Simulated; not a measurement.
# Bands by layer and vacuum level of monolayer CuTe, part 2 of 2

Wanted: the bands by layer, the work function or ionisation potential, and valence spectra of monolayer CuTe.

DFT, PBEsol, plane-wave PAW, default files, scalar-relativistic (the session's first sound run).

So far, work function, upper face (eV): step 2 (relaxation) 4.35; step 3 (bands by layer) 4.11.

### 4. With spin–orbit coupling

This step: DFT, PBEsol, plane-wave PAW, default files, with spin-orbit coupling.

Spin–orbit coupling splits and shifts levels of heavy atoms, so the bands are solved again with spinors.

input.yaml

```yaml
crystal:
  lattice:
    - [3.0882538983, 0.0, 0.0]
    - [0.0, 3.8831530192, 0.0]
    - [0.0, 0.0, 18.8772744]
  atoms:
    - { symbol: Te, position: [0.5, 0.5, 0.6036831333] }
    - { symbol: Cu, position: [0.5, 0.0, 0.5150602453] }
    - { symbol: Cu, position: [0.0, 0.5, 0.4849397547] }
    - { symbol: Te, position: [0.0, 0.0, 0.3963168667] }
kpoints:
  mp_grid: { grid: [8, 8, 1] }
  band_path:
    path:
      - [0.5, 0.0, 0.0]
      - [0.0, 0.0, 0.0]
      - [0.0, 0.5, 0.0]
      - [0.5, 0.5, 0.0]
      - [0.5, 0.0, 0.0]
    npoints: 15
scf:
  occupations: { method: fermi_dirac, width: 0.02 }
  n_extra_bands: 16
hamiltonian:
  xc: pbesol
  pseudopotentials: { kind: paw_fr }
output:
  forces: true
  write_potential: true
  volumetric_format: []
  fatbands: true
magnetization:
  noncollinear: true
  spin_orbit: true
```

Launch:

```
dft run input.yaml --threads 4 --pin off --max-ram 12288MiB --backend cpu --events-out ev --progress --plain --runs-dir out
```

It took 61 s on 4 threads of Intel Xeon Gold 6455B (Sapphire Rapids), shared host; peak memory 2 GiB; 4 min of CPU time.

This step gave:

```yaml
free_energy: -26986.7312 eV
energy_at_zero_smearing: -26986.7302 eV
smearing_term_ts: 0.001936 eV
fermi_energy: 1.963 eV
work_function_upper_face: 4.125 eV
work_function_lower_face: 4.125 eV
```

Electronic bands along the path, in eV, zero at the Fermi level; # counts the bands kept:

| point | #19 | #20 | #21 | #22 | #23 | #24 | #25 | #26 |
| --- | --- | --- | --- | --- | --- | --- | --- | --- |
| X | -1.38 | -1.38 | -1.38 | -1.38 | 0.67 | 0.67 | 0.67 | 0.67 |
| 0.53 of the way | -1.63 | -1.63 | -0.94 | -0.94 | -0.85 | -0.85 | 0.35 | 0.35 |
| Γ | -2.01 | -2.01 | -0.12 | -0.12 | 1.67 | 1.67 | 2.04 | 2.04 |
| 0.53 of the way | -2.24 | -2.24 | -1.78 | -1.78 | 1.96 | 1.96 | 2.42 | 2.42 |
| Y | -2.29 | -2.29 | -2.29 | -2.29 | 2.01 | 2.01 | 2.01 | 2.01 |
| 0.53 of the way | -2.01 | -2.01 | -1.89 | -1.89 | -1.13 | -1.13 | -1.08 | -1.08 |
| S | -2.10 | -2.10 | -2.10 | -2.10 | -1.77 | -1.77 | -1.77 | -1.77 |
| 0.47 of the way | -1.66 | -1.66 | -1.55 | -1.55 | -1.07 | -1.07 | -1.02 | -1.02 |
| X | -1.38 | -1.38 | -1.38 | -1.38 | 0.67 | 0.67 | 0.67 | 0.67 |

Side by side:

| quantity | this run | base run | difference |
| --- | --- | --- | --- |
| work function, upper face (eV) | 4.1252 | 4.1147 | 0.0105 |
| work function, lower face (eV) | 4.1252 | 4.1147 | 0.0105 |

Of the bands kept, 4 cross the Fermi level on this path (spinor bands, one electron each).

### 5. A slab without images along the normal

This step: DFT, PBEsol, plane-wave PAW, default files, scalar-relativistic.

Cutting the Coulomb interaction along the normal removes the images by another route.

input.yaml

```yaml
crystal:
  lattice:
    - [3.0882538983, 0.0, 0.0]
    - [0.0, 3.8831530192, 0.0]
    - [0.0, 0.0, 18.8772744]
  atoms:
    - { symbol: Te, position: [0.5, 0.5, 0.6036831333] }
    - { symbol: Cu, position: [0.5, 0.0, 0.5150602453] }
    - { symbol: Cu, position: [0.0, 0.5, 0.4849397547] }
    - { symbol: Te, position: [0.0, 0.0, 0.3963168667] }
  periodic: [true, true, false]
kpoints:
  mp_grid: { grid: [8, 8, 1] }
scf:
  occupations: { method: fermi_dirac, width: 0.02 }
  n_extra_bands: 8
hamiltonian:
  xc: pbesol
  pseudopotentials: { kind: paw }
output:
  forces: true
  write_potential: true
  volumetric_format: []
  dos:
    projected: true
    de: 0.05
    e_range: [-30, 12]
    method: { smearing: { sigma: 0.12, scheme: gaussian } }
```

It took 5.7 s on 4 threads; peak memory 0.98 GiB; 21 s of CPU time.

Numbers from this step:

| Quantity | Value |
| --- | --- |
| free energy | -26980.7181 eV |
| energy at zero smearing | -26980.7167 eV |
| smearing term TS | 0.002819 eV |
| Fermi energy | -4.115 eV |
| work function, upper face | 4.115 eV |
| work function, lower face | 4.115 eV |

Maxima picked by a test of local sharpness, so broad peaks and shoulders can be missing; peaks within 0.45 eV of a curve's cut are left out. Valence peaks, by row:

| photon energy (eV) | binding energy (eV) | height (% of the maximum within 13 eV) | main shell | its share (%) |
| --- | --- | --- | --- | --- |
| 21.2 | 3.3 | 100 | Cu 3d | 66.45 |
| 21.2 | 1.65 | 64.67 | Te 5p | 68.88 |
| 21.2 | 0.95 | 53.32 | Te 5p | 80.1 |
| 100 | 3.15 | 100 | Cu 3d | 99.47 |
| 400 | 3.15 | 100 | Cu 3d | 98.19 |
| 1487 | 12.35 | 15.83 | Te 5s | 87.56 |
| 1487 | 3.25 | 100 | Cu 3d | 84.69 |
| 1487 | 1 | 32.49 | Te 5p | 53.88 |
| 5950 | 12.4 | 93.28 | Te 5s | 93.17 |
| 5950 | 5.6 | 75.24 | Te 5p | 66.51 |
| 5950 | 4.35 | 99.49 | Te 5p | 70 |
| 5950 | 3.45 | 100 | Te 5p | 57.76 |
| 5950 | 1.6 | 91.67 | Te 5p | 82.47 |
| 5950 | 0.95 | 84.91 | Te 5p | 84.82 |

From the Fermi level. Table of planar mean, electrostatic potential by z:

z (Å), planar mean, electrostatic potential (eV) and a bar from the least value:
```
        0        4.1 ##############################
        2        4.1 ##############################
        4        4.1 ##############################
        6        3.2 ############################
        8       -3.6 ###########
       10       -8.3 
       12       -2.9 #############
       14        4.1 ##############################
       16        4.1 ##############################
       18        4.1 ##############################
       20        4.1 ##############################
       22        4.1 ##############################
       24        4.1 ##############################
       26        4.1 ##############################
       28        4.1 ##############################
       30        4.1 ##############################
```

Spectra as before, but with a recipe of its own (widths, and in some runs the light), which changes peak heights and what is resolved: Gaussian 0.3 eV, Lorentzian 0.1 eV plus 0.08 times the binding energy, unpolarised light, analyser at 90°, emission 30° from the normal, Fermi edge at 300 K; some photon energies differ too.

The two runs compared:

| quantity | this run | base run | difference |
| --- | --- | --- | --- |
| work function, upper face (eV) | 4.1148 | 4.1147 | 1.0e-4 |
| work function, lower face (eV) | 4.1148 | 4.1147 | 1.0e-4 |

The work function move by 0.00 eV at most against the base run, so this change doesn't matter for them.

### 6. Constant-energy maps

Analysers record intensity over the zone at fixed energy, so the same weights are taken on a square grid of wave vectors.

input.yaml: that of step 5 with these lines changed.

```diff
@@ -10,3 +10,2 @@
     - { symbol: Te, position: [0.0, 0.0, 0.3963168667] }
-  periodic: [true, true, false]
 kpoints:
@@ -23,6 +22,18 @@
   volumetric_format: []
-  dos:
-    projected: true
-    de: 0.05
-    e_range: [-30, 12]
-    method: { smearing: { sigma: 0.12, scheme: gaussian } }
+  eigenstates:
+    kpoints:
+      - [0.3929841, 0.2367416, 0.0]
+      - [0.4688611, 0.2367416, 0.0]
+      - [-0.4552619, 0.2367416, 0.0]
+      - [-0.379385, 0.2367416, 0.0]
+      - [-0.303508, 0.2367416, 0.0]
+      - [-0.227631, 0.2367416, 0.0]
+      # [... 73 more points ...]
+      - [-0.075877, 0.0, 0.0]
+      - [0.0, 0.0, 0.0]
+    e_range: [-3.0, 1.5]
+    unfold:
+      supercell_matrix: [[1, 0, 0], [0, 1, 0], [0, 0, 1]]
+      layers:
+        axis: 3
+        edges: [0.184422, 0.418473, 0.468216, 0.531784, 0.581527, 0.815578]
```

Wall time 7.7 s (4 threads); peak memory 0.82 GiB; 29 s of CPU time.

This step gave:

* free energy: -26980.7182 eV
* Fermi energy: 1.979 eV

A(k, E = -0.30 eV), top over kx and ky. Zero: Fermi level; centre [0, 0, 0]; axes [1, 0, 0], [0, 1, 0].

Values in eV⁻¹, 12 rows by 16 columns, each cell a mean:
```
0.043 0.037 0.039 0.040 0.058 0.097 0.030 0.004 0.004 0.030 0.097 0.058 0.040 0.039 0.037 0.043
0.012 0.010 0.011 0.013 0.055 0.107 0.015 0.002 0.002 0.015 0.107 0.055 0.013 0.011 0.010 0.012
0.009 0.007 0.008 0.011 0.056 0.110 0.012 0.002 0.002 0.012 0.110 0.056 0.011 0.008 0.007 0.009
0.018 0.014 0.015 0.019 0.055 0.102 0.018 0.002 0.002 0.018 0.102 0.055 0.019 0.015 0.014 0.018
0.300 0.241 0.275 0.215 0.095 0.134 0.072 0.011 0.011 0.072 0.134 0.095 0.215 0.275 0.241 0.300
0.421 0.057 0.132 0.373 0.173 0.407 0.480 0.129 0.129 0.480 0.407 0.173 0.373 0.132 0.057 0.421
0.421 0.057 0.132 0.373 0.173 0.407 0.480 0.129 0.129 0.480 0.407 0.173 0.373 0.132 0.057 0.421
0.300 0.241 0.275 0.215 0.095 0.134 0.072 0.011 0.011 0.072 0.134 0.095 0.215 0.275 0.241 0.300
0.018 0.014 0.015 0.019 0.055 0.102 0.018 0.002 0.002 0.018 0.102 0.055 0.019 0.015 0.014 0.018
0.009 0.007 0.008 0.011 0.056 0.110 0.012 0.002 0.002 0.012 0.110 0.056 0.011 0.008 0.007 0.009
0.012 0.010 0.011 0.013 0.055 0.107 0.015 0.002 0.002 0.015 0.107 0.055 0.013 0.011 0.010 0.012
0.043 0.037 0.039 0.040 0.058 0.097 0.030 0.004 0.004 0.030 0.097 0.058 0.040 0.039 0.037 0.043
```
Columns: kx (Å⁻¹) from -1.24 to 1.24; rows upwards: ky (Å⁻¹) from -1.24 to 1.24.

A(k, E = -0.80 eV), top over kx and ky. Zero: Fermi level; centre [0, 0, 0]; axes [1, 0, 0], [0, 1, 0].

Values in eV⁻¹, 12 rows by 16 columns, each cell a mean:
```
0.621 0.600 0.577 0.623 0.374 0.214 0.019 0.009 0.009 0.019 0.214 0.374 0.623 0.577 0.600 0.621
0.043 0.025 0.031 0.049 0.214 0.391 0.010 0.004 0.004 0.010 0.391 0.214 0.049 0.031 0.025 0.043
0.023 0.016 0.018 0.028 0.189 0.360 0.009 0.003 0.003 0.009 0.360 0.189 0.028 0.018 0.016 0.023
0.108 0.056 0.072 0.110 0.250 0.416 0.012 0.005 0.005 0.012 0.416 0.250 0.110 0.072 0.056 0.108
0.490 0.244 0.371 0.448 0.270 0.181 0.043 0.030 0.030 0.043 0.181 0.270 0.448 0.371 0.244 0.490
0.385 0.059 0.130 0.358 0.420 0.368 0.100 0.133 0.133 0.100 0.368 0.420 0.358 0.130 0.059 0.385
0.385 0.059 0.130 0.358 0.420 0.368 0.100 0.133 0.133 0.100 0.368 0.420 0.358 0.130 0.059 0.385
0.490 0.244 0.371 0.448 0.270 0.181 0.043 0.030 0.030 0.043 0.181 0.270 0.448 0.371 0.244 0.490
0.108 0.056 0.072 0.110 0.250 0.416 0.012 0.005 0.005 0.012 0.416 0.250 0.110 0.072 0.056 0.108
0.023 0.016 0.018 0.028 0.189 0.360 0.009 0.003 0.003 0.009 0.360 0.189 0.028 0.018 0.016 0.023
0.043 0.025 0.031 0.049 0.214 0.391 0.010 0.004 0.004 0.010 0.391 0.214 0.049 0.031 0.025 0.043
0.621 0.600 0.577 0.623 0.374 0.214 0.019 0.009 0.009 0.019 0.214 0.374 0.623 0.577 0.600 0.621
```
Columns: kx (Å⁻¹) from -1.24 to 1.24; rows upwards: ky (Å⁻¹) from -1.24 to 1.24.

Levels are drawn here with a half width of 0.1 eV, so heights of A(k,E) don't compare between steps with other widths.

In the map at -0.30 eV the intensity peaks 0.31 Å⁻¹ from the map's centre (the map runs past the first zone), and 12 % of the points pass 30 % of that peak; the grid step of 0.15 Å⁻¹ is coarse against sharp contours.

### 7. What came out

```
work function                                                                 : 4.11 eV
Cu 3d centre of the filled part above −10 eV, from the plotted curve, layer 3 : -3.26 eV
```

What this shows: The Fermi level of monolayer CuTe lies 4.11 eV below the vacuum. At 21.2 eV the valence spectrum has its highest listed peak within 10.8 eV at 3.4 eV (Cu 3d). At 1486.7 eV the valence spectrum has its highest listed peak within 13 eV at 3.2 eV (Cu 3d). The shell named is the one with most of the intensity, cross sections included, not always the one with most states there. In the main run, from 1486.7 eV towards hard X-rays the Te 5s share grows by 24 points, as its cross section falls more slowly with photon energy than those of the shells it gains on. With spin-orbit coupling on, the work function stays within 0.02 eV. With Coulomb interaction cut along the normal, the work function stays within 0.02 eV. Small or evenly spaced maxima in the DOS and spectra can be ripples of the k-mesh.

[Logs are printed without paths, hosts, clocks, repeated set-up lines and the standing remarks that a program may print on its own settings, such as how far it seeks lower states.]

[Hosts, paths, dates, database ids (printed as entryN), source tags and the programs' standing remarks are cut or masked in the printed files.]

[Maps of the electrostatic potential energy from the program leave out the sawtooth potential of an applied field or a dipole correction, so their vacuum need not be flat; work functions include it.]
